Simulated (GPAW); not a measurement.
**K2MnF4: which magnetic order is lowest**

Wanted: the moments of K2MnF4 and the energy of each order that was tried.

Calculated with GPAW 26.7.0; PBE with U = 4 eV on Mn d; plane waves with GPAW's PAW setups, scalar-relativistic.

**1. Set-up**

The structure is tetragonal, space group I4/mmm (No. 139). Conventional cell: a = 4.155 Å, b = 4.155 Å, c = 13.205 Å, α = 90.00°, β = 90.00°, γ = 90.00°. Nearest to K lie 9 F at 2.57 to 2.94 Å. Nearest to Mn lie 6 F at 2.08 to 2.11 Å. Nearest to F lie 1 Mn at 2.11 Å and 5 K at 2.57 to 2.94 Å. Nearest to F lie 2 Mn at 2.08 Å and 4 K at 2.83 Å. Farther neighbours and most contacts between anions are not listed.

The cell comes from a database of computed structures and need not be the stable phase.

**2. Run 1 (ferro +)**

Parallel moments need no larger cell; this start tests for a ferromagnetic state only. A Hubbard term is added for the open shell, at a value in common use.

order1.py reads:

```python
import json
import numpy as np
from ase import Atoms
from ase.parallel import paropen, parprint
from gpaw import GPAW

atoms = Atoms(['K', 'K', 'Mn', 'F', 'F', 'F', 'F'],
    cell=[[-2.07726249, 2.07726249, 6.60261414],
         [2.07726249, -2.07726249, 6.60261414],
         [2.07726249, 2.07726249, -6.60261414]],
    scaled_positions=[[0.35459956, 0.35459956, 0.0],
         [0.64540044, 0.64540044, 0.0],
         [0.0, 0.0, 0.0],
         [0.15976346, 0.15976346, 0.0],
         [0.84023654, 0.84023654, 0.0],
         [0.5, 0.0, 0.5],
         [0.0, 0.5, 0.5]],
    pbc=True,
    magmoms=[0.0, 0.0, 4.5, 0.0, 0.0, 0.0, 0.0])
atoms.calc = GPAW(mode={'name': 'pw', 'ecut': 700},
    xc='PBE',
    kpts={'size': (8, 8, 8), 'gamma': True},
    occupations={'name': 'fermi-dirac', 'width': 0.05},
    convergence={'density': 1e-05, 'energy': 1e-05},
    maxiter=200,
    setups={'Mn': ':d,4.0'},
    symmetry={'tolerance': 1e-4},
    txt='order1.txt')
e = atoms.get_potential_energy(force_consistent=True)
res = {'free_energy': e, 'energy_sigma0': atoms.get_potential_energy(), 'fermi_energy': atoms.calc.get_fermi_level()}
res['moments'] = atoms.get_magnetic_moments().tolist()
res['total'] = atoms.get_magnetic_moment()
parprint('site moments (muB):', np.round(res['moments'], 3))
parprint(f"total moment: {res['total']:.3f} muB")
parprint(f'free energy: {e:.6f} eV')
atoms.calc.write('order1.gpw')
with paropen('results.json', 'w') as f:
    json.dump(res, f)
```

Launch:

```bash
$ OMP_NUM_THREADS=1 mpirun -n 4 gpaw python order1.py > order1.log
```

Log:

```text
UserWarning: The angles between your unit-cell vectors are 146.6, 146.6 and 48.0 degrees.  Results may be wrong!  Please Niggli-reduce your unit-cell so that the angles are closer to 90 degrees:

  from ase.build import niggli_reduce
  niggli_reduce(atoms)

UserWarning: The angles between your unit-cell vectors are 146.6, 146.6 and 48.0 degrees.  Results may be wrong!  Please Niggli-reduce your unit-cell so that the angles are closer to 90 degrees:

  from ase.build import niggli_reduce
  niggli_reduce(atoms)

UserWarning: The angles between your unit-cell vectors are 146.6, 146.6 and 48.0 degrees.  Results may be wrong!  Please Niggli-reduce your unit-cell so that the angles are closer to 90 degrees:

  from ase.build import niggli_reduce
  niggli_reduce(atoms)

UserWarning: The angles between your unit-cell vectors are 146.6, 146.6 and 48.0 degrees.  Results may be wrong!  Please Niggli-reduce your unit-cell so that the angles are closer to 90 degrees:

  from ase.build import niggli_reduce
  niggli_reduce(atoms)

site moments (muB): [1.000e-03 1.000e-03 4.569e+00 2.500e-02 2.500e-02 4.600e-02 4.600e-02]
total moment: 5.000 muB
free energy: -37.199269 eV

--- order1.txt ---
Input parameters:
  mode=PW(ecut=700),
  convergence={'density': 1e-05, 'energy': 1e-05},
  kpts=MonkhorstPack(size=(8, 8, 8), gamma=True),
  maxiter=200,
  occupations=Occupations(name='fermi-dirac', width=0.05),
  setups={'Mn': ':d,4.0'},
  symmetry=Symmetry(tolerance=0.0001),
  xc=XC(name='PBE')

Diagonalizing LCAO Hamiltonian
Converting LCAO to pw mode

       F

       K

       K

       F
         F
       Mn   F

Atoms  # Å, Bohr magnetons
|   | symbol |         x |        y |         z |    initial magnetic moments |
|---|--------|-----------|----------|-----------|-----------------------------|
| 0 |      K | -0.000000 | 0.000000 |  4.682568 | ( 0.0000,  0.0000,  0.0000) |
| 1 |      K | -0.000000 | 0.000000 |  8.522660 | ( 0.0000,  0.0000,  0.0000) |
| 2 |     Mn |  0.000000 | 0.000000 |  0.000000 | ( 0.0000,  0.0000,  4.5000) |
| 3 |      F | -0.000000 | 0.000000 |  2.109713 | ( 0.0000,  0.0000,  0.0000) |
| 4 |      F | -0.000000 | 0.000000 | 11.095515 | ( 0.0000,  0.0000,  0.0000) |
| 5 |      F |  0.000000 | 2.077262 |  0.000000 | ( 0.0000,  0.0000,  0.0000) |
| 6 |      F |  2.077262 | 0.000000 |  0.000000 | ( 0.0000,  0.0000,  0.0000) |

Unit cell  # Å
| periodic |         x |         y |         z |  lengths |     angles |
|----------|-----------|-----------|-----------|----------|------------|
|      yes | -2.077262 |  2.077262 |  6.602614 | 7.226656 | 146.589952 |
|      yes |  2.077262 | -2.077262 |  6.602614 | 7.226656 | 146.589952 |
|      yes |  2.077262 |  2.077262 | -6.602614 | 7.226656 |  47.971312 |

Number of symmetries: 16

BZ-sampling:
  Number of BZ points: 512
  Number of IBZ points: 59

  Monkhorst-Pack size: [8, 8, 8]
  Monkhorst-Pack shift: [0.0625, 0.0625, 0.0625]

K-points  # in reciprocal-cell coordinates
|     |                                coordinates |     weight |
|-----|--------------------------------------------|------------|
|   0 | (  0.00000000,   0.00000000,   0.00000000) | 0.00195312 |
|   1 | (  0.12500000,  -0.12500000,   0.00000000) | 0.00781250 |
|   2 | (  0.12500000,  -0.12500000,   0.12500000) | 0.00781250 |
|   3 | (  0.12500000,   0.00000000,   0.00000000) | 0.01562500 |
|   4 | (  0.12500000,   0.12500000,  -0.12500000) | 0.00390625 |
|   5 | (  0.25000000,  -0.25000000,   0.00000000) | 0.00781250 |
|   6 | (  0.25000000,  -0.25000000,   0.12500000) | 0.01562500 |
|   7 | (  0.25000000,  -0.25000000,   0.25000000) | 0.00781250 |
|   8 | (  0.25000000,  -0.12500000,   0.00000000) | 0.03125000 |
|   9 | (  0.25000000,  -0.12500000,   0.12500000) | 0.01562500 |
| ... |                                            |            |
|  58 | (  0.50000000,   0.50000000,   0.50000000) | 0.00195312 |

Plane wave coefficients: 4822
Cutoff: 700.0 eV

Spin-components: 2 (collinear spins)
Bands:           39
Projectors:      36
Spin-degeneracy: 1
Datatype:        complex128

Parallelization:
  kpt:    4
  domain: 1
  band:   1

Density:
  Valence electrons: 61.0
  Components: 2
  Grid points: [45 45 45]
  Charge: 0.0  # |e|

Potential:
  Grid points: [45 45 45]

species:
  K:
    name:    Potassium
    Z:       19.0
    valence: 9
    core:    10
    charge:  0.0  # [|e|]
    compensation charges:
      type: gauss
      rc: 0.35  # [Å]
      lmax: 2
    cutoffs:
      filter: 1.91  # [Å]
      core: 1.27  # [Å]
    projectors
    | kind |    occ | energy [eV] | rcut [Å] |
    |------|--------|-------------|----------|
    |   3s |  2.000 |     -35.338 |    1.122 |
    |   4s |  1.000 |      -2.319 |    1.122 |
    |   3p |  6.000 |     -18.813 |    1.106 |
    |    p |        |       8.398 |    1.106 |
    |    d |        |       0.000 |    0.937 |

    Using partial waves for K as LCAO basis

  Mn:
    name:    Manganese
    Z:       25.0
    valence: 15
    core:    10
    charge:  0.0  # [|e|]
    Hubbard: {U: 4.0,  # eV
              l: 2,
              scale: True}
    compensation charges:
      type: gauss
      rc: 0.38  # [Å]
      lmax: 2
    cutoffs:
      filter: 2.14  # [Å]
      core: 0.86  # [Å]
    projectors
    | kind |    occ | energy [eV] | rcut [Å] |
    |------|--------|-------------|----------|
    |   3s |  2.000 |     -85.859 |    1.275 |
    |   4s |  2.000 |      -5.106 |    1.275 |
    |   3p |  6.000 |     -54.597 |    1.281 |
    |   4p |  0.000 |      -1.371 |    1.281 |
    |   3d |  5.000 |      -6.771 |    1.138 |
    |    d |        |      20.441 |    1.138 |

    Using partial waves for Mn as LCAO basis

  F:
    name:    Fluorine
    Z:       9.0
    valence: 7
    core:    2
    charge:  0.0  # [|e|]
    compensation charges:
      type: gauss
      rc: 0.20  # [Å]
      lmax: 2
    cutoffs:
      filter: 1.14  # [Å]
      core: 0.74  # [Å]
    projectors
    | kind |    occ | energy [eV] | rcut [Å] |
    |------|--------|-------------|----------|
    |   2s |  2.000 |     -29.898 |    0.635 |
    |   2p |  5.000 |     -11.110 |    0.635 |
    |    s |        |      -2.687 |    0.635 |
    |    p |        |      16.102 |    0.635 |
    |    d |        |       0.000 |    0.635 |

    Using partial waves for F as LCAO basis

Reference energy: -75134.917651  # eV

eigensolver:
  PPCG
  Converge bands: occupied
  niter=2

density mixing:
  MSR1-Mixer
  Pratt-step length: 0.05
  Maximum mixing coefficient: 0.75
  Old densities: 10
  SVD Regularization: 0.005
  Good broyden scale: 1.0
  Trust region scale: 1.0
  Backstep threshold: 4.0
  History deletion threshold: 6.0
  Fourier metric: weight=20.0, sigma=0.015

occupation numbers:
  Fermi-Dirac:
    width: 0.0500  # eV

poisson solver:
  ecut: 5600.0  # eV

xc functional:
  name: PBE with 2 nearest neighbor stencil

convergence criteria:
- Maximum integral of absolute [dens]ity change: 1e-05 electrons / valence electron
- Maximum [total energy] change in last 3 cyles: 1e-05 eV / valence electron
- Maximum integral of absolute [eigenst]ate change: 4e-08 eV^2 / valence electron
maximum number of iterations: 200

SCF iterations
|iter     |      energy | eigst |  dens |  magmom |
|---------|-------------|-------|-------|---------|
|iter:   1|       0s |  -38.895824 | -0.04 |       |  +4.5165|
|iter:   2|      22s |  -38.433603 | -1.65 | -1.09 |  +4.5407|
|iter:   3|      44s |  -37.113429 | -0.53 | -1.14 |  +4.7929|
|iter:   4|      67s |  -37.177494 | -2.30 | -1.57 |  +4.9079|
|iter:   5|      89s |  -37.197492 | -2.58 | -1.93 |  +4.9826|
|iter:   6|     111s |  -37.199159 | -3.70 | -2.48 |  +4.9989|
|iter:   7|     133s |  -37.199248 | -4.62 | -3.04 |  +5.0001|
|iter:   8|     155s |  -37.199263c| -5.32 | -3.40 |  +5.0000|
|iter:   9|     178s |  -37.199268c| -6.39 | -3.82 |  +5.0002|
|iter:  10|     200s |  -37.199269c| -7.29 | -4.48 |  +5.0001|
|iter:  11|     212s |  -37.199269c| -7.61c| -4.91 |  +5.0000|
|iter:  12|     223s |  -37.199269c| -8.08c| -5.76c|  +5.0000|

Converged in 12 steps
Energy contributions relative to reference atoms: (reference = -75134.917651)

Energy contributions:
  Kinetic:          57.025319
  Coulomb:         -48.400168
  Zero:             -0.683889
  External:          0.000000
  Xc:              -45.140531
  Entropy:          -0.000000
  Spinorbit:         0.000000
  ----------------------------
  Free energy:     -37.199269
  Extrapolated:    -37.199269

dipole moment: (-32.024027, -32.024027, 33.887987)  # |e|*Ang

Total magnetic moment: (0.000000, 0.000000, 4.999994)

Local magnetic moments
|        x |        y |        z |
|----------|----------|----------|
| 0.000000 | 0.000000 | 0.000632 |  # K    0
| 0.000000 | 0.000000 | 0.000632 |  # K    1
| 0.000000 | 0.000000 | 4.568718 |  # Mn   2
| 0.000000 | 0.000000 | 0.025118 |  # F    3
| 0.000000 | 0.000000 | 0.025118 |  # F    4
| 0.000000 | 0.000000 | 0.045649 |  # F    5
| 0.000000 | 0.000000 | 0.045649 |  # F    6

Fermi level: 4.207
Eigenvalues  # (at kpt = [0.000, 0.000, 0.000])
| band index |      eig [eV] | occ [0-1] |      eig [eV] | occ [0-1] |
|------------|---------------|-----------|---------------|-----------|
|          0 |       -76.570 |     1.000 |       -71.375 |     1.000 |
|        ... |               |           |               |           |
|         23 |        -1.060 |     1.000 |        -0.506 |     1.000 |
|         24 |        -1.060 |     1.000 |        -0.506 |     1.000 |
|         25 |        -0.526 |     1.000 |        -0.448 |     1.000 |
|         26 |        -0.328 |     1.000 |        -0.280 |     1.000 |
|         27 |        -0.328 |     1.000 |        -0.280 |     1.000 |
|         28 |        -0.098 |     1.000 |         6.135 |     0.000 |
|         29 |         0.373 |     1.000 |         7.974 |     0.000 |
|         30 |         0.619 |     1.000 |         8.267 |     0.000 |
|         31 |         0.619 |     1.000 |         8.267 |     0.000 |
|         32 |         1.523 |     1.000 |         8.908 |     0.000 |
|         33 |         5.836 |     0.000 |         8.974 |     0.000 |
|         34 |         9.220 |     0.000 |         9.632 |     0.000 |
|         35 |         9.558 |     0.000 |        10.078 |     0.000 |
|         36 |        11.244 |     0.000 |        11.763 |     0.000 |
|         37 |        12.411 |     0.000 |        12.510 |     0.000 |
|         38 |        12.411 |     0.000 |        12.510 |     0.000 |

Gap: 2.674 eV
Transition (v -> c):
  (s=0, k=14, n=32, [0.25, 0.25, 0.25]) -> (s=0, k=0, n=33, [0.00, 0.00, 0.00])
Direct/indirect transitions are different
Direct gap: 4.313 eV
Transition at: (s=0, k=0, n=32, [0.00, 0.00, 0.00])
```

It took 4.3 min on 4 MPI ranks of Arm Neoverse V1, shared host; peak memory 2.1 GiB; 17 min of CPU time.

The program warns that the cell vectors are strongly skewed. A reduced cell would be the safer input.

Spin moment in the augmentation sphere by atom:

| atom | spin moment in the augmentation sphere (μB) |
| --- | --- |
| K1 | 0.00 |
| K2 | 0.00 |
| Mn3 | 4.57 |
| F4 | 0.03 |
| F5 | 0.03 |
| F6 | 0.05 |
| F7 | 0.05 |

This step gave:

| Quantity | Value |
| --- | --- |
| magnetization | 5.000 μB |
| final state | ferromagnetic |

After 12 cycles the largest moment stands at 4.57 μB.

(Part 1 of 2 ends here.)

[Logs and program files are shortened in this print: banners, set-up blocks, solver, clock and traceback lines can be left out without a mark of their own.]

[Logs are printed without paths, hosts, clocks, repeated set-up lines and the standing remarks that a program may print on its own settings, such as how far it seeks lower states.]

[Hosts, paths, dates, database ids (printed as entryN), source tags and the programs' standing remarks are cut or masked in the printed files.]

[Where a cell is said to come from a database of computed structures, the database is the Materials Project.]
